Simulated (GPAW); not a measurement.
# CaCd2P2 (P-3m1): the P K absorption edge, part 2 of 2

What does one-electron theory with a core hole give for the P K edge of CaCd2P2 (P-3m1)?

GPAW 26.7.0; X-ray absorption from dipole matrix elements to empty bands, plane-wave PAW LDA.

So far. Step 2 (Ground state of the crystal): The mesh shows a gap of 0.68 eV, so the hole is first treated in a charged cell, without the excited electron. Step 3 (Spectrum without a core hole, P atom 4): Main maxima below 24 eV (height): 2.0 eV (1.60), 5.9 eV (1.95), 8.8 eV (1.10) and 12.8 eV (0.94). A K edge sees empty p states on the absorber.

**5. Spectrum with FCH, P atom 4**

The holes are 7.4 Å apart. In GPAW the data set carries the hole's charge, so charge=0 means a charged cell and charge=-1 a neutral one. The excited electron is left out and a uniform background balances the charge. After the field has converged, empty bands are computed with the density fixed and the dipole matrix elements are summed.

The input, xas.py:

```python
import numpy as np
from ase import Atoms
from ase.parallel import parprint, paropen
from gpaw import GPAW, PW, FermiDirac, Mixer, MixerDif, setup_paths
from gpaw.test import gen
setup_paths.insert(0, '.')
gen('P', name='fch1s', xcname='LDA', corehole=(1, 0, 1), write_xml=True)
from gpaw.mpi import world
world.barrier()

atoms = Atoms('Cd6Ca3P6',
    cell=[[-6.4155, 3.70399065, 0],
     [-6.4155, -3.70399065, 0],
     [4.277, 0, 7.031]],
    scaled_positions=[[0.12103333, 0.7877, 0.3631],
     [0.45436667, 0.12103333, 0.3631],
     [0.7877, 0.45436667, 0.3631],
     [0.54563333, 0.87896667, 0.6369],
     [0.87896667, 0.2123, 0.6369],
     [0.2123, 0.54563333, 0.6369],
     [0, 0, 0],
     [0.33333333, 0.33333333, 0],
     [0.66666667, 0.66666667, 0],
     [0.25316667, 0.91983333, 0.7595],
     [0.5865, 0.25316667, 0.7595],
     [0.91983333, 0.5865, 0.7595],
     [0.4135, 0.74683333, 0.2405],
     [0.74683333, 0.08016667, 0.2405],
     [0.08016667, 0.4135, 0.2405]],
    pbc=True)
atoms.calc = calc = GPAW(legacy_gpaw=True, mode=PW(430), xc='LDA', setups={9: 'fch1s'},
    kpts={'size': (3, 3, 3), 'gamma': True}, occupations=FermiDirac(0.02),
    charge=0, mixer=Mixer(0.1, 5, 50), maxiter=150,
    convergence={'density': 0.0001}, txt='scf.txt')
energy = atoms.get_potential_energy() + calc.get_reference_energy()
ef = calc.get_fermi_level()
out = dict(energy=energy, fermi=ef, forces=atoms.get_forces().tolist())
parprint(f'all-electron energy {energy:.4f} eV, Fermi level {ef:.4f} eV')
ev = np.array([[calc.get_eigenvalues(k, s) for k in range(len(calc.get_ibz_k_points()))] for s in range(calc.get_number_of_spins())])
out['homo'], out['lumo'], out['counts'] = ev[ev < ef].max(), ev[ev > ef].min(), sorted(set((ev < ef).sum((0, 2)).tolist()))
out['filled'] = (ev[:, 0] < ef).sum(1).tolist()

from ase.units import Ha
from gpaw.xas import dipole_matrix_elements
nb = int(calc.get_number_of_electrons() / 2) + 201
top, nb = nb, nb + 8 + nb // 12
nscf = calc.fixed_density(kpts={'size': (4, 4, 4), 'gamma': True}, nbands=nb,
    convergence={'bands': top, 'eigenstates': 1e-5}, maxiter=60, txt='nscf.txt')
cell = atoms.cell.array
ops = [cell.T @ U.T @ np.linalg.inv(cell.T) for U in nscf.wfs.kd.symmetry.op_scc]
filled = [66]  # bands filled in the ground state, by spin
E = np.arange(-6, 34, 0.1)
fwhm = np.interp(E, [4, 25], [0.9, 3.5])
Y, X, zero, highest = 0, 0, 1e9, 1e9
for spin in range(nscf.get_number_of_spins()):
    wfs = nscf.wfs
    A = dipole_matrix_elements(wfs.setups[9])
    eps = np.zeros((wfs.kd.nibzkpts, nb))
    d = np.zeros((3, A.shape[1], wfs.kd.nibzkpts, nb), complex)
    for kpt in wfs.kpt_u:
        if kpt.s == spin and 9 in kpt.P_ani:
            eps[kpt.k] = kpt.eps_n * Ha
            d[:, :, kpt.k] = (kpt.weight * wfs.nspins / 2) ** 0.5 * np.inner(A, kpt.P_ani[9])
    world.sum(eps)
    world.sum(d)
    T = np.einsum('amkn,bmkn->abkn', d, d.conj()).real
    T = sum(np.einsum('ai,ijkn,bj->abkn', R, T, R) for R in ops) / len(ops)
    empty = np.ones_like(eps, bool) & (np.arange(nb) >= filled[spin])
    zero, highest = min(zero, eps[empty].min()), min(highest, eps[:, top - 1].min())
    lines = [(eps, T, empty)] if spin == 0 else lines + [(eps, T, empty)]
for eps, T, empty in lines:
    f = np.einsum('aakn->akn', T).reshape(3, -1)
    x = eps.ravel() - zero
    w = np.interp(x, E, fwhm) / 2.35482
    g = np.exp(-0.5 * ((E[:, None] - x) / w) ** 2) / (w * (2 * np.pi) ** 0.5)
    Y = Y + (f * empty.ravel()) @ g.T
    X = X + (f * ~empty.ravel()) @ g.T
out.update(E=E.round(2).tolist(), xas=Y.tolist(), xes=X.tolist(), zero=zero, valid=highest - zero, nk=len(eps), nb=nb)
for i in range(0, len(E), 10):
    parprint(f'{E[i]:7.2f}', *(f'{v:10.3e}' for v in Y[:, i]))
import json
with paropen('out.json', 'w') as f:
    json.dump(out, f)
```

Started as:

```
$ OMP_NUM_THREADS=1 mpirun -n 4 gpaw python xas.py
```

Numbers of over 12 decimals in the logs are rounded to 6 here.

The log of the run:

```text
Input parameters:
  convergence: {density: 0.0001}
  kpts: {gamma: True,
         size: (3, 3, 3)}
  maxiter: 150
  mixer: {backend: pulay,
          beta: 0.1,
          method: separate,
          nmaxold: 5,
          weight: 50}
  mode: {ecut: 430.0,
         name: pw}
  occupations: {fixmagmom: False,
                name: fermi-dirac,
                width: 0.02}
  setups: {9: fch1s}

Initialize ...

[... PAW data sets ...]

Reference energy: -1021093.112169  # eV

Spin-paired calculation

[... convergence settings ...]
Symmetries present (total): 1
  [... symmetry matrices ...]

27 k-points: 3 x 3 x 3 Monkhorst-Pack grid
14 k-points in the irreducible part of the Brillouin zone
       k-points in crystal coordinates                weights
   0:     0.00000000    0.00000000    0.00000000          1/27
   1:     0.00000000    0.00000000    0.33333333          2/27
   2:     0.00000000    0.33333333   -0.33333333          2/27
   3:     0.00000000    0.33333333    0.00000000          2/27
   4:     0.00000000    0.33333333    0.33333333          2/27
   5:     0.33333333   -0.33333333   -0.33333333          2/27
   6:     0.33333333   -0.33333333    0.00000000          2/27
   7:     0.33333333   -0.33333333    0.33333333          2/27
   8:     0.33333333    0.00000000   -0.33333333          2/27
   9:     0.33333333    0.00000000    0.00000000          2/27
          ...
  13:     0.33333333    0.33333333    0.33333333          2/27

Wave functions: Plane wave expansion
  Cutoff energy: 430.000 eV
  Number of coefficients (min, max): 6749, 6795
  Pulay-stress correction: 0.000000 eV/Ang^3 (de/decut=0.000000)
  Using FFTW library
  Wavefunction extrapolation:
    Improved wavefunction reuse through dual PAW basis

Occupation numbers: Fermi-Dirac:
  width: 0.0200  # eV

Eigensolver
   Davidson(niter=2)

Densities:
  Coarse grid: 36*36*40 grid
  Fine grid: 72*72*80 grid
  Total Charge: 1.000000

Density mixing:
  Method: separate
  Backend: pulay
  Linear mixing parameter: 0.1
  old densities: 5
  Width of damping distribution: 1.1
  Damping of long wavelength oscillations: 50

[... Hamiltonian set-up ...]
Number of atoms: 15
Number of atomic orbitals: 93
Number of bands in calculation: 84
Number of valence electrons: 132
Bands to converge: occupied

... initialized

Initializing position-dependent things.

Density initialized from atomic densities
Creating initial wave functions:
  84 bands from LCAO basis set

              P     Cd   P

                  P
             Cdd        Cdd
                    P

             P    Cd    P
        Ca         Ca         Ca

Atomic positions and initial magnetic moments

Positions:
   0 Cd    -4.277000   -2.469327    2.552956    ( 0.0000,  0.0000,  0.0000)
   1 Cd    -2.138500    1.234664    2.552956    ( 0.0000,  0.0000,  0.0000)
   2 Cd    -6.415500    1.234664    2.552956    ( 0.0000,  0.0000,  0.0000)
   3 Cd    -6.415500   -1.234664    4.478044    ( 0.0000,  0.0000,  0.0000)
   4 Cd    -4.277000    2.469327    4.478044    ( 0.0000,  0.0000,  0.0000)
   5 Cd    -2.138500   -1.234664    4.478044    ( 0.0000,  0.0000,  0.0000)
   6 Ca     0.000000    0.000000    0.000000    ( 0.0000,  0.0000,  0.0000)
[...]
12 P     -6.415500   -1.234664    1.690955    ( 0.0000,  0.0000,  0.0000)
  13 P     -4.277000    2.469327    1.690955    ( 0.0000,  0.0000,  0.0000)
  14 P     -2.138500   -1.234664    1.690955    ( 0.0000,  0.0000,  0.0000)

Unit cell:
           periodic     x           y           z      points  spacing
  1. axis:    yes   -6.415500    3.703991    0.000000    36     0.1705
  2. axis:    yes   -6.415500   -3.703991    0.000000    36     0.1705
  3. axis:    yes    4.277000    0.000000    7.031000    40     0.1758

  Lengths:   7.407981   7.407981   8.229683
  Angles:  116.748620 116.748620  60.000000

Effective grid spacing dv^(1/3) = 0.1861

iter:   1   -87.971162
iter:   2   -84.157706   -0.99  -1.12
iter:   3   -79.759545   -0.92  -1.21
iter:   4   -79.708102   -2.20  -1.47
iter:   5   -79.860986   -1.81  -1.50
iter:   6   -79.538758   -2.08  -1.73
iter:   7   -79.507247   -3.01  -2.10
iter:   8   -79.507095c  -3.76  -2.56
iter:   9   -79.503969c  -3.90  -2.65
iter:  10   -79.503653c  -4.30  -2.99
iter:  11   -79.503221c  -5.63  -3.14
iter:  12   -79.503175c  -5.91  -3.37
iter:  13   -79.503154c  -5.80  -3.48
iter:  14   -79.503152c  -6.64  -4.00
iter:  15   -79.503150c  -6.81  -4.10c
iter:  16   -79.503149c  -8.02c -4.36c

Converged after 16 iterations.

Dipole moment: (-0.243860, -0.422641, 0.224287) |e|*Ang

Energy contributions relative to reference atoms: (reference = -1021093.112169)

Kinetic:        +48.637881
Potential:      -52.052050
External:        +0.000000
XC:             -75.033923
Entropy (-ST):   -0.000001
Local:           -1.055057
SIC:             +0.000000
--------------------------
Free energy:    -79.503150
Extrapolated:   -79.503149

Showing only first 2 kpts
 Kpt  Band  Eigenvalues  Occupancy
  0    64      5.63737    1.99998
  0    65      5.63737    1.99998
  0    66      6.08007    0.00004
  0    67      6.84329    0.00000

  1    64      5.36664    2.00000
  1    65      5.37738    2.00000
  1    66      6.53935    0.00000
[...]
Fermi level: 5.86566

Gap: 0.443 eV
Transition (v -> c):
  (s=0, k=0, n=65, [0.00, 0.00, 0.00]) -> (s=0, k=0, n=66, [0.00, 0.00, 0.00])
No difference between direct/indirect transitions

Forces in eV/Ang:
  0 Cd   -0.00000   -0.00000   -0.67193
  1 Cd    0.00000   -0.00000   -0.08970
  2 Cd    0.00000   -0.00000   -0.11907
  3 Cd   -0.44623    0.25414   -0.30893
  4 Cd    0.00302   -0.51352   -0.30893
  5 Cd    0.44321    0.25938   -0.30893
  6 Ca    0.11076   -0.06209    0.22844
[...]
12 P     0.13189   -0.08451    0.34781
 13 P     0.00723    0.15646    0.34782
 14 P    -0.13912   -0.07198    0.34782
Scalar-relativistic atomic LDA calculation for P (Phosphorus, Z=15)
Core hole in 1s state (1s occupation: 1.0)
450 radial gridpoints.
|------------------------------------------------|
|------------------------------------------------|
[... the atom generator's iteration count ...]

Energy contributions:
-------------------------
Kinetic:     +261.768075
XC:           -17.966184
Potential:   -505.274962
-------------------------
Total:       -261.473071

state      eigenvalue         ekin         rmax
-----------------------------------------------
1s^1.0 :   -82.316117   109.824186        0.067
2s^2.0 :    -7.841975    17.549438        0.402
2p^6.0 :    -6.203561    17.373857        0.327
3s^2.0 :    -0.984498     2.880452        1.418
3p^3.0 :    -0.625684     2.280322        1.541
-----------------------------------------------
(units: Bohr and Hartree)

Generating PAW setup
Kinetic energy of the core from tauc = 249.749155
Cutoffs:
rc(s)=1.800
rc(p)=1.800
rc(d)=1.800
rc(vbar)=1.620
rc(comp)=1.800
rc(nct)=1.800

Kinetic energy of the core states: 249.166204
Charge: 1.0
Core electrons: 9.0
Valence electrons: 5.0
Pseudo-core charge: 0.082129
Shape function alpha=3.086
Pseudo-electron charge 5.474914
state    eigenvalue         norm
--------------------------------
3s(2) :    -0.984498     1.193424
*s    :     0.015502
3p(3) :    -0.625684     1.001979
*p    :     0.374316
*d    :     0.000000
--------------------------------

Diagonalizing with gridspacing h=0.050

state   all-electron     PAW
-------------------------------
3s:      -0.984498    -0.984928
3p:      -0.625684    -0.626173
*d:                   -0.152187
*f:                   -0.017358
-------------------------------
all-electron energy -1021172.6153 eV, Fermi level 5.8657 eV
[...]
31.00  2.655e-06  2.655e-06  2.381e-06
  32.00  2.534e-06  2.534e-06  2.300e-06
  33.00  2.474e-06  2.472e-06  2.196e-06
```

The job ended after 10 min (4 MPI ranks of Arm Neoverse V2, shared host; peak memory 0.84 GiB).

The P K spectrum, P atom 4, full core hole (charged cell) (energy from the lowest empty level; intensity scaled to a mean of 1 over the first 20 eV; polarised curves are means over the symmetry-equivalent atoms):

```csv
E (eV),isotropic,ε ⊥ c,ε ∥ c
-2.0,0.00,0.00,0.00
-1.4,0.00,0.00,0.00
-0.8,0.00,0.00,0.00
-0.2,0.01,0.00,0.03
0.4,0.19,0.12,0.34
1.0,1.03,0.77,1.54
1.6,1.57,1.59,1.53
2.2,1.56,1.67,1.33
2.8,1.42,1.42,1.41
3.4,1.38,1.47,1.19
4.0,1.39,1.43,1.32
4.6,1.58,1.48,1.79
5.2,2.02,2.06,1.93
5.8,1.89,2.04,1.58
6.4,1.44,1.64,1.05
7.0,1.19,1.35,0.88
7.6,1.01,1.10,0.84
8.2,0.93,0.97,0.84
8.8,0.85,0.81,0.92
9.4,0.75,0.65,0.95
10.0,0.74,0.65,0.93
10.6,0.79,0.74,0.89
11.2,0.84,0.83,0.86
11.8,0.87,0.88,0.84
12.4,0.85,0.89,0.77
13.0,0.81,0.86,0.71
13.6,0.80,0.84,0.71
14.2,0.80,0.82,0.77
14.8,0.80,0.79,0.82
15.4,0.77,0.74,0.82
16.0,0.73,0.71,0.77
16.6,0.70,0.69,0.72
17.2,0.68,0.68,0.68
17.8,0.67,0.67,0.67
18.4,0.66,0.66,0.67
19.0,0.67,0.66,0.69
19.6,0.71,0.70,0.74
20.2,0.78,0.77,0.82
20.8,0.88,0.86,0.92
21.4,0.99,0.96,1.03
22.0,1.08,1.06,1.13
22.6,1.15,1.12,1.20
23.2,1.19,1.16,1.24
23.8,1.19,1.17,1.24
24.4,1.17,1.15,1.22
25.0,1.15,1.12,1.20
25.6,1.12,1.09,1.17
26.2,1.09,1.07,1.15
26.8,1.07,1.05,1.10
27.4,1.03,1.02,1.04
28.0,0.98,0.99,0.96
28.6,0.92,0.94,0.88
29.2,0.85,0.88,0.80
29.8,0.79,0.83,0.73
30.4,0.75,0.78,0.69
```

Main maxima below 24 eV (height): 1.8 eV (1.59), 5.4 eV (2.06), 11.8 eV (0.87) and 23.6 eV (1.19). 

The hole costs E(hole) − E(ground) = 2139.99 eV, and the lowest empty level of the hole cell on the spectrum's mesh lies at 6.08 eV, which puts the zero at 2146.07 eV. One term is added: -15.84 eV, since the hole is spin-paired here and a spin-polarised one costs that much less in the free atom (computed apart). The photon energy is then 2130.23 eV. The functional and the charged cell's background leave an error in such absolute values: in the free atom LDA prices this hole 8.5 eV below PBE (computed apart), and PBE is itself good to a few eV.

**6. Spectrum with FCH, P atom 4**

Another set-up is tried: mixing parameter to 0.9 and limit of SCF steps to 100.

Changes to xas.py since step 5:

```diff
@@ -32,3 +32,3 @@
     kpts={'size': (3, 3, 3), 'gamma': True}, occupations=FermiDirac(0.02),
-    charge=0, mixer=Mixer(0.1, 5, 50), maxiter=150,
+    charge=0, mixer=Mixer(0.9, 5, 50), maxiter=100,
     convergence={'density': 0.0001}, txt='scf.txt')
@@ -46,3 +46,3 @@
 top, nb = nb, nb + 8 + nb // 12
-nscf = calc.fixed_density(kpts={'size': (4, 4, 4), 'gamma': True}, nbands=nb,
+nscf = calc.fixed_density(kpts={'size': (3, 3, 3), 'gamma': True}, nbands=nb,
     convergence={'bands': top, 'eigenstates': 1e-5}, maxiter=60, txt='nscf.txt')
```

The log of the run:

```text
Input parameters:
  convergence: {density: 0.0001}
  kpts: {gamma: True,
         size: (3, 3, 3)}
  maxiter: 100
  mixer: {backend: pulay,
          beta: 0.9,
          method: separate,
          nmaxold: 5,
          weight: 50}
  mode: {ecut: 430.0,
         name: pw}
  occupations: {fixmagmom: False,
                name: fermi-dirac,
                width: 0.02}
  setups: {9: fch1s}

Initialize ...

[...]
*p    :     0.374316
*d    :     0.000000
--------------------------------

Diagonalizing with gridspacing h=0.050

state   all-electron     PAW
-------------------------------
3s:      -0.984498    -0.984928
3p:      -0.625684    -0.626173
*d:                   -0.152187
*f:                   -0.017358
-------------------------------
all-electron energy -1021172.6153 eV, Fermi level 5.8656 eV
[...]
32.00  2.519e-06  2.519e-06  2.342e-06
  33.00  2.448e-06  2.449e-06  2.222e-06
[key lines of the parts left out:]
Converged after 15 iterations.
Dipole moment: (-0.243715, -0.422964, 0.224470) |e|*Ang
Free energy:    -79.503149
Fermi level: 5.86564
```

Wall time 5.1 min (4 MPI ranks); peak memory 0.62 GiB; 20 min of CPU time.

The risk here was that the mixing parameter is far too large, yet the run reaches the same energy as before to within 5 meV: the setting changed the path, not the result.

This run also has another mesh (3×3×3 against 4×4×4), so the 5 % r.m.s. difference can't be laid on the changed setting alone. The highest intensity below 16 eV goes from 5.4 eV (2.06) to 5.4 eV (2.20).

**7. With and without the hole**

Both curves are counted from their own zero, so only the shift of weight within the empty states shows.

```csv
E (eV),no hole,FCH
-2.0,0.00,0.00
-1.0,0.00,0.00
0.0,0.04,0.03
1.0,0.74,1.03
2.0,1.60,1.58
3.0,1.08,1.39
4.0,1.08,1.39
5.0,1.69,1.90
6.0,1.95,1.73
7.0,1.48,1.19
8.0,1.08,0.95
9.0,1.09,0.81
10.0,0.90,0.74
11.0,0.82,0.83
12.0,0.89,0.87
13.0,0.93,0.81
14.0,0.86,0.80
15.0,0.76,0.79
16.0,0.73,0.73
17.0,0.72,0.69
18.0,0.65,0.67
19.0,0.60,0.67
20.0,0.64,0.76
21.0,0.77,0.92
22.0,0.93,1.08
23.0,1.06,1.18
24.0,1.10,1.19
25.0,1.10,1.15
26.0,1.10,1.10
27.0,1.11,1.05
28.0,1.08,0.98
29.0,0.97,0.88
30.0,0.84,0.78
```

With each curve scaled to its own mean, the area from −2 to 6 eV with the hole is 8.2 against 7.1, and the centre of weight from −1 to 20 eV moves by -0.2 eV: the hole pulls the absorber's empty states down.

**8. Results**

```yaml
absorber_and_edge: P K, atom 4 of the ground-state input (counted from 1)
surroundings: 3 Cd at 2.62 Å, 1 Cd at 2.79 Å and 3 Ca at 2.99 Å (7-fold, site symmetry 3m)
highest_intensity_below_16_ev: 5.4 eV above the zero, height 2.06
photon_energy_of_the_zero_with_the_added_terms: 2130.2 eV (raw 2146.1 eV; LDA puts this hole about 8 eV below PBE, itself good to a few eV)
```

In words: The P K edge of atom 4, with 3 Cd at 2.62 Å, 1 Cd at 2.79 Å and 3 Ca at 2.99 Å (7-fold, site symmetry 3m), has its highest intensity of the first 16 eV at 5.4 eV above the zero, near 2136 eV in photon energy (LDA puts this hole about 8 eV below PBE, itself good to a few eV), 2.1 times the mean level of the first 20 eV (Gaussian full width 0.9 eV up to 4 eV, rising linearly to 3.5 eV at 25 eV). With each curve scaled to its own mean, the area from −2 to 6 eV with the hole is 8.2 against 7.1, and the centre of weight from −1 to 20 eV moves by -0.2 eV: the hole pulls the absorber's empty states down. At the P K edge of atom 4 polarisation matters most near 1.0 eV, where the curves differ by 0.8 on this scale. The mesh is coarse (0.26 Å⁻¹ between points), so small maxima may be mesh ripples. The structure is a published determination, not relaxed.

[Banner, clock and machine lines of the logs are left out without a mark of their own.]

[Logs are printed without paths, hosts, clocks, repeated set-up lines and the standing remarks that a program may print on its own settings, such as how far it seeks lower states.]

[Hosts, paths, dates, database ids (printed as entryN), source tags and the programs' standing remarks are cut or masked in the printed files.]

[Lists of maxima count a maximum above −3 eV only where it reaches 4 % of the highest in the window and stands out from its surroundings by 2 % of it (1.5 % where it reaches 55 %); shoulders and weaker maxima are passed over, and of the rest the first, up to two pre-edge ones and the few strongest are named.]
